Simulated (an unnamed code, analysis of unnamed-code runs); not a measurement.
# Li_i (4-fold void) in Li2ZnCl4 (Fd-3m), charge −1, part 2 of 2

One charge state (−1) of a self-interstitial in Li2ZnCl4 (Fd-3m), run in a cell of 56 host atoms with 1 Li put in.

unnamed code; plane-wave PAW DFT, PBEsol; relaxation and single points of a defect supercell at fixed charge in a uniform background.

So far: The structure; Geometry, PBEsol.

**3. Single point**

Level of this step: plane-wave PAW DFT, PBEsol; single point of a charged defect supercell on the structure relaxed with PBEsol; PAW set soft_1 (unnamed code).

This run also reports how far each state near the gap is spread.

File qm1.point/input.yaml:

```yaml
crystal:
  checkpoint: "../qm1.relax_smeared.run"
  host: checkpoint
total_charge: -1
basis:
  ecutwfc: 420
  xc_grid: 2
hamiltonian:
  xc: pbesol
  pseudopotentials: { kind: paw, paw: { folder: soft_1 }, xc_functional: pbe }
kpoints:
  mp_grid: { grid: [1, 1, 1] }
scf:
  occupations: { method: fermi_dirac, width: 0.01 }
  max_iter: 60
output:
  forces: true
  eigenvalues: true
  charged_corrections:
    epsilon: 3.24
    static_epsilon: 8.04
    defect_position: [0.125, 0.408707, 0.341293]
  eigenstates: { localisation: true }
  populations: true
  band_densities: [{ bands: [v1, v1] }, { bands: [c1, c1] }]
  write_density: true
  write_potential: true
  volumetric_format: npy
  elf: true
checkpoint:
  read: "../qm1.relax_smeared.run"
  write: "../qm1.point.run"
  compress: false
  write_wavefunctions: false
  write_every: 100000
```

Launch:

```bash
> dft run input.yaml --threads 4 --pin off --max-ram 7536MiB --backend cpu --events-out ev --progress --plain --runs-dir out
```

Numbers of over 12 decimals in the logs are rounded to 6 here.

The log of the run:

```text
[...]
crystal.checkpoint: the structure is that of <dir>, a `relax` run, at its step 22: its result, under pbesol at a charge of -1 e; 57 atoms read, 0 with a starting moment; crystal.structure_sha256 for this input is
[...]
Crystal: 57 atoms, lattice volume = 1071.315 Å³
Basis set: ecut = 420 eV, 20863 PW (Γ), exchange–correlation on 144×144×144 points (8 copies of the dense FFT grid, shifted against one another)
Bands: 243, of which v1, the nominal top of the filled ones, is band 186 counted from 1 (185 counted from 0)
Symmetry: 1 space group operations
[...]
k-points: 1
[...]
Stability of the state it starts from, as read at its close in the unpolarized treatment: not read negative (Ritz values of 1 − χ₀K, real part plus size of imaginary part, from 1.1 to 1.7, by its mixing steps under no symmetry)
[...]
SCF iter   1: F=—  HF=-63723.129758 eV  |F-HF|=—  |Δ(HF+E_count)|=         —  Δρ=1.32e-6  dr2=1.77e-8  ethr=1.51e-11  ⟨swp⟩=5.0  Hψ=594  notcnv=0
[...]
SCF iter   2: F=-63723.129758 eV  HF=-63723.129758 eV  |F-HF|=5.38e-9  |Δ(HF+E_count)|=   1.01e-8  Δρ=8.20e-7  dr2=7.90e-9  ethr=4.76e-12  ⟨swp⟩=8.0  Hψ=1226  notcnv=0
SCF 1 converged in 2 iterations: F = -63723.129758 eV  dr2 = 7.90e-9
[...]
SCF converged after 2 iterations
Free energy (F): -63723.129758 eV
[...]
Internal energy: -63723.129758 eV  (E = F + TS)
E sigma→0 (E₀):  -63723.129758 eV
Fermi energy:    6.007400 eV
[...]
--- Forces (eV/Å), atoms counted from 1 ---
  atom   1  Li     0.00021097     0.00015422    -0.00034561
  atom   2  Li    -0.00021624    -0.00150033     0.00028858
  [... 7 atoms left out ...]
  atom  10  Li     0.00038077    -0.00067757     0.00053165
  [... 7 atoms left out ...]
  atom  18  Zn    -0.00010316     0.00060667    -0.00002765
  [... 2 atoms left out ...]
  atom  21  Zn     0.00132235    -0.00154430    -0.00110944
  [... 9 atoms left out ...]
  atom  31  Cl     0.00028696     0.00053320    -0.00057516
  [... 1 atom left out ...]
  atom  33  Cl    -0.00083476    -0.00003453    -0.00024184
  [... 7 atoms left out ...]
  atom  41  Cl     0.00059191     0.00005766    -0.00010443
  [... 4 atoms left out ...]
  atom  46  Cl    -0.00063651    -0.00061036     0.00015715
  [... 2 atoms left out ...]
  atom  49  Cl    -0.00001589     0.00015763     0.00128078
  [... 3 atoms left out ...]
  atom  53  Cl     0.00040382     0.00030233    -0.00055042
  [... 3 atoms left out ...]
  atom  57  Li    -0.00148998     0.00040677     0.00207273
  max |Σ_I F_I| component: 6.04e-5 eV/Å
--- Charged-cell corrections in eV (Makov–Payne, q = -1.000 e, ε = 3.240 of the electrons, 8.040 with the ions) ---
[...]
E_corr1          = +0.616182  (monopole, q²α_M/2εL)
  F Makov-Payne    = n/a  (the rows are of the electrons' constant alone; dft place-levels tells what screens the charge)
[...]
--- Band table (eV) ---
[...]
--- Löwdin populations: 57 sites ---
  site symbol       q [e]
     0     Li      2.3563
     1     Li      2.3576
  [... 7 atoms left out ...]
     9     Li      2.3562
  [... 7 atoms left out ...]
    17     Zn     10.6153
  [... 2 atoms left out ...]
    20     Zn     11.5878
  [... 9 atoms left out ...]
    30     Cl      7.5911
  [... 1 atom left out ...]
    32     Cl      7.6390
  [... 7 atoms left out ...]
    40     Cl      7.5911
  [... 4 atoms left out ...]
    45     Cl      7.5911
  [... 2 atoms left out ...]
    48     Cl      7.6389
  [... 3 atoms left out ...]
    52     Cl      7.6392
  [... 3 atoms left out ...]
    56     Li      2.4012
  spilling = 0.006995 (of n_electrons = 372.000000)
--- Band densities, each state counted as filled ---
  window                                       electrons  max residual (eV)  cut levels
  bands: [v1, v1]                               2.000000             2.3e-9           0
  bands: [c1, c1]                               2.000000             1.2e-5           0
```

Elapsed: 5 s, on 4 threads of Arm Neoverse V2, shared host; peak memory 1 GiB; 17 s of CPU time.

From eigenstates.tsv, first k-point; energies on the run's zero. The participation number counts the atoms that a state is spread over, of 57; bands count from 0.

| spin | band | energy (eV) | occupation | participation | largest share on | share |
| --- | --- | --- | --- | --- | --- | --- |
| both | 180 | 2.181 | 2.00 | 14.7 | Cl25 | 0.14 |
| both | 181 | 2.182 | 2.00 | 14.7 | Cl25 | 0.14 |
| both | 182 | 2.313 | 2.00 | 16.0 | Cl53 | 0.14 |
| both | 183 | 2.316 | 2.00 | 16.1 | Cl49 | 0.12 |
| both | 184 | 2.347 | 2.00 | 22.4 | Cl25 | 0.10 |
| both | 185 | 5.643 | 2.00 | 4.4 | Zn21 | 0.45 |
| both | 186 | 6.372 | 0.00 | 19.4 | Zn18 | 0.10 |
| both | 187 | 7.398 | 0.00 | 18.2 | Zn22 | 0.11 |
| both | 188 | 8.010 | 0.00 | 7.9 | Zn18 | 0.30 |
| both | 189 | 8.057 | 0.00 | 8.8 | Zn20 | 0.27 |
| both | 190 | 8.058 | 0.00 | 8.9 | Zn19 | 0.23 |

Under PBEsol at the zone centre alone, the highest filled state is spread over 4 of 57 atoms, and the lowest empty one, 0.73 eV above it, is spread over 19 of 57 atoms.

Löwdin populations of the atoms near the centre, and their excess over far atoms of the same element, which can also hold differences between inequivalent host sites (the log counts sites from 0):

| atom | distance from the centre (Å) | electrons | excess |
| --- | --- | --- | --- |
| Li57 | 0.67 | 2.401 | 0.045 |
| Cl46 | 2.26 | 7.591 | -0.012 |
| Cl49 | 2.34 | 7.639 | 0.036 |
| Zn18 | 2.51 | 10.615 | -0.015 |
| Cl31 | 2.62 | 7.591 | -0.012 |
| Cl33 | 2.72 | 7.639 | 0.036 |
| Cl41 | 2.93 | 7.591 | -0.012 |
| Zn21 | 2.93 | 11.588 | 0.957 |

Smooth density of the highest filled band in the bc plane at fractional x = 0.125, through the centre, with atoms of Li and Cl within 0.45 Å of it.

Values in units of 1e-2 Å⁻³, 13 rows by 16 columns, each cell a mean:
```
0.0 0.1 0.1 0.0 0.0 0.0 0.0 0.1 0.1 0.0 0.1 0.0 0.0 0.0 0.0 0.0
0.0 0.1 0.1 0.0 0.0 0.0 0.0 0.0 0.0 0.2 0.3 0.1 0.0 0.0 0.0 0.0
0.0 0.1 0.1 0.0 0.0 0.0 0.0 0.0 0.0 0.1 0.1 0.1 0.2 0.1 0.0 0.0
0.0 0.0 0.0 0.0 0.0 0.0 0.0 0.0 0.0 0.0 0.1 0.2 0.2 0.0 0.1 0.0
0.0 0.0 0.1 0.0 0.0 0.0 0.0 0.0 0.0 0.0 0.1 0.1 0.0 0.2 0.3 0.1
0.2 0.2 0.1 0.0 0.0 0.0 0.0 0.0 0.0 0.0 0.0 0.0 0.0 0.1 0.1 0.0
0.3 0.4 0.1 0.0 0.0 0.0 0.0 0.0 0.0 0.0 0.0 0.0 0.0 0.0 0.0 0.1
0.2 1.6 3.4 0.9 0.0 0.1 0.1 0.0 0.0 0.0 0.0 0.0 0.0 0.0 0.0 0.0
0.3 3.1 3.4 0.5 0.4 0.3 0.3 0.0 0.0 0.0 0.0 0.0 0.0 0.0 0.0 0.0
0.0 0.1 0.5 1.5 1.6 0.4 0.0 0.0 0.0 0.0 0.0 0.0 0.0 0.0 0.0 0.0
0.1 0.5 1.3 1.8 0.9 1.1 2.8 0.5 0.0 0.0 0.0 0.0 0.0 0.0 0.1 0.0
0.1 0.3 0.7 0.7 0.2 3.7 4.3 0.4 0.3 0.1 0.1 0.0 0.1 0.1 0.2 0.1
0.0 0.1 0.1 0.1 0.0 0.6 0.5 0.2 0.3 0.1 0.0 0.0 0.0 0.0 0.0 0.0
```
Columns run along b (10.2 Å), rows up along c (10.2 Å). Atoms in or near the plane, at fractional coordinates: Li at (0.12, 0.63), Li at (0.63, 0.12), Li at (0.38, 0.89), Li at (0.89, 0.38), Cl at (0.38, 0.63), Cl at (0.87, 0.13), Cl at (0.13, 0.87), Cl at (0.63, 0.38), Cl at (0.40, 0.11), Cl at (0.88, 0.62), Cl at (0.12, 0.40), Cl at (0.62, 0.88), Li at (0.35, 0.35).

Smooth density of the lowest empty band in the bc plane at fractional x = 0.125, through the centre, with atoms of Li and Cl within 0.45 Å of it.

Ten steps, logarithmic in the rise over the least value, from '0' (-0.02 × 1e-2 Å⁻³) to '9' (2.13 × 1e-2 Å⁻³), each cell a mean:
```
87445421111111111111111124678
64689741222321111111111234677
36998633443431111111111234555
26996345654321111133211123333
14663566765432111122111112221
11224677765421111111111111111
11235677764333112211111111111
11235667664686213322111232111
11244555436898334443211232111
11242343258997356543211121111
11111222258864577643211111111
11111111123336776421111111111
11111111123467764566411211111
11111111124566536999622322211
11221111114555348987434433421
12221111103443148864456654211
11111122220122124435677665321
11111223321111111356777764311
11111222221111112456777653332
12211122211111112346666535774
24331111111111111244553368984
56543111112211111342322699973
77653211122211111111211478646
88642111111111111111111122468
```
Columns run along b (10.2 Å), rows up along c (10.2 Å). Atoms in or near the plane, at fractional coordinates: Li at (0.12, 0.63), Li at (0.63, 0.12), Li at (0.38, 0.89), Li at (0.89, 0.38), Cl at (0.38, 0.63), Cl at (0.87, 0.13), Cl at (0.13, 0.87), Cl at (0.63, 0.38), Cl at (0.40, 0.11), Cl at (0.88, 0.62), Cl at (0.12, 0.40), Cl at (0.62, 0.88), Li at (0.35, 0.35).

ELF in the bc plane at fractional x = 0.125, through the centre, with atoms of Li and Cl within 0.45 Å of it. It is the smooth field of the valence electrons, not physical close to the nuclei.

Ten even steps from '0' (0.08 × 1e-1) to '9' (9.75 × 1e-1), each cell a mean:
```
13678752001111036888730011110
37888886103410278888862000001
58744897219950588637873000001
68865887204520588757862000001
37888874000000268888631000000
03788630024541014665311123320
10111101478886200111111477774
40032004788888610000014787888
50499116885378730000026874588
40265005886578620000026875688
10011002688887310000014888886
13677520257753112344101478751
47888862012210136788730011100
78867884000000368878873002201
88757884025201588536884039921
78888862059500488757874017611
36777531013100168888851000000
01232111001221014777410255531
10000111136876310111003688885
30000111378888730021027887887
41000001588668850596038873588
31000001588668850485038985787
10000000488888730000015888874
11234210157886201344201366531
```
Columns run along b (10.2 Å), rows up along c (10.2 Å). Atoms in or near the plane, at fractional coordinates: Li at (0.12, 0.63), Li at (0.63, 0.12), Li at (0.38, 0.89), Li at (0.89, 0.38), Cl at (0.38, 0.63), Cl at (0.87, 0.13), Cl at (0.13, 0.87), Cl at (0.63, 0.38), Cl at (0.40, 0.11), Cl at (0.88, 0.62), Cl at (0.12, 0.40), Cl at (0.62, 0.88), Li at (0.35, 0.35).

**4. Results**

```yaml
charge: −1
total_moment: none, the run has no spin polarisation
energy_gained_in_the_first_finished_relaxation_of_this_state_as_set_up: 1.50 eV, from the start as set up
largest_displacement_from_the_places_given_at_the_start: 0.76 Å
neighbours_of_li57: Zn 2.42, Cl 2.49, Cl 2.50, Cl 2.50, Cl 2.87, Cl 2.88, Cl 2.88, Zn 2.93 Å
highest_filled_state_at_the_first_k_point: spread over 4 of 57 atoms
lowest_empty_state_at_the_first_k_point: 0.73 eV above it, spread over 19 of 57 atoms
```

**Reading.** At charge −1 the cell relaxes by 1.50 eV from its start (a figure that depends in part on that start) in its first finished relaxation; after the last one (PBEsol) atoms stand up to 0.76 Å from the places given at the start; at the first k-point the highest filled state is spread over 4 of 57 atoms and the lowest empty one lies 0.73 eV above it. The energy fell by 1.504 eV from the randomly displaced start; against the sites as typed, Cl25 ends farthest off, by 0.76 Å, once the mean shift is taken out. Li57 ends 0.67 Å from where it was put, so the defect's name tells the start alone. Keep in mind: sampling at the zone centre alone can move energies of charged and open-shell states by tenths of an eV or more in cells of this size; PBEsol makes the gap too small and tends to spread out bound carriers.

[Logs are printed without paths, hosts, clocks, repeated set-up lines and the standing remarks that a program may print on its own settings, such as how far it seeks lower states.]

[Hosts, paths, dates, database ids (printed as entryN), source tags and the programs' standing remarks are cut or masked in the printed files.]

[A defect's name tells the site on which it was built; relaxed atoms can leave that site.]

[For some hosts the program warned that the k-mesh of the response run may be too coarse for force constants and the static dielectric constant; such warnings are not shown here.]
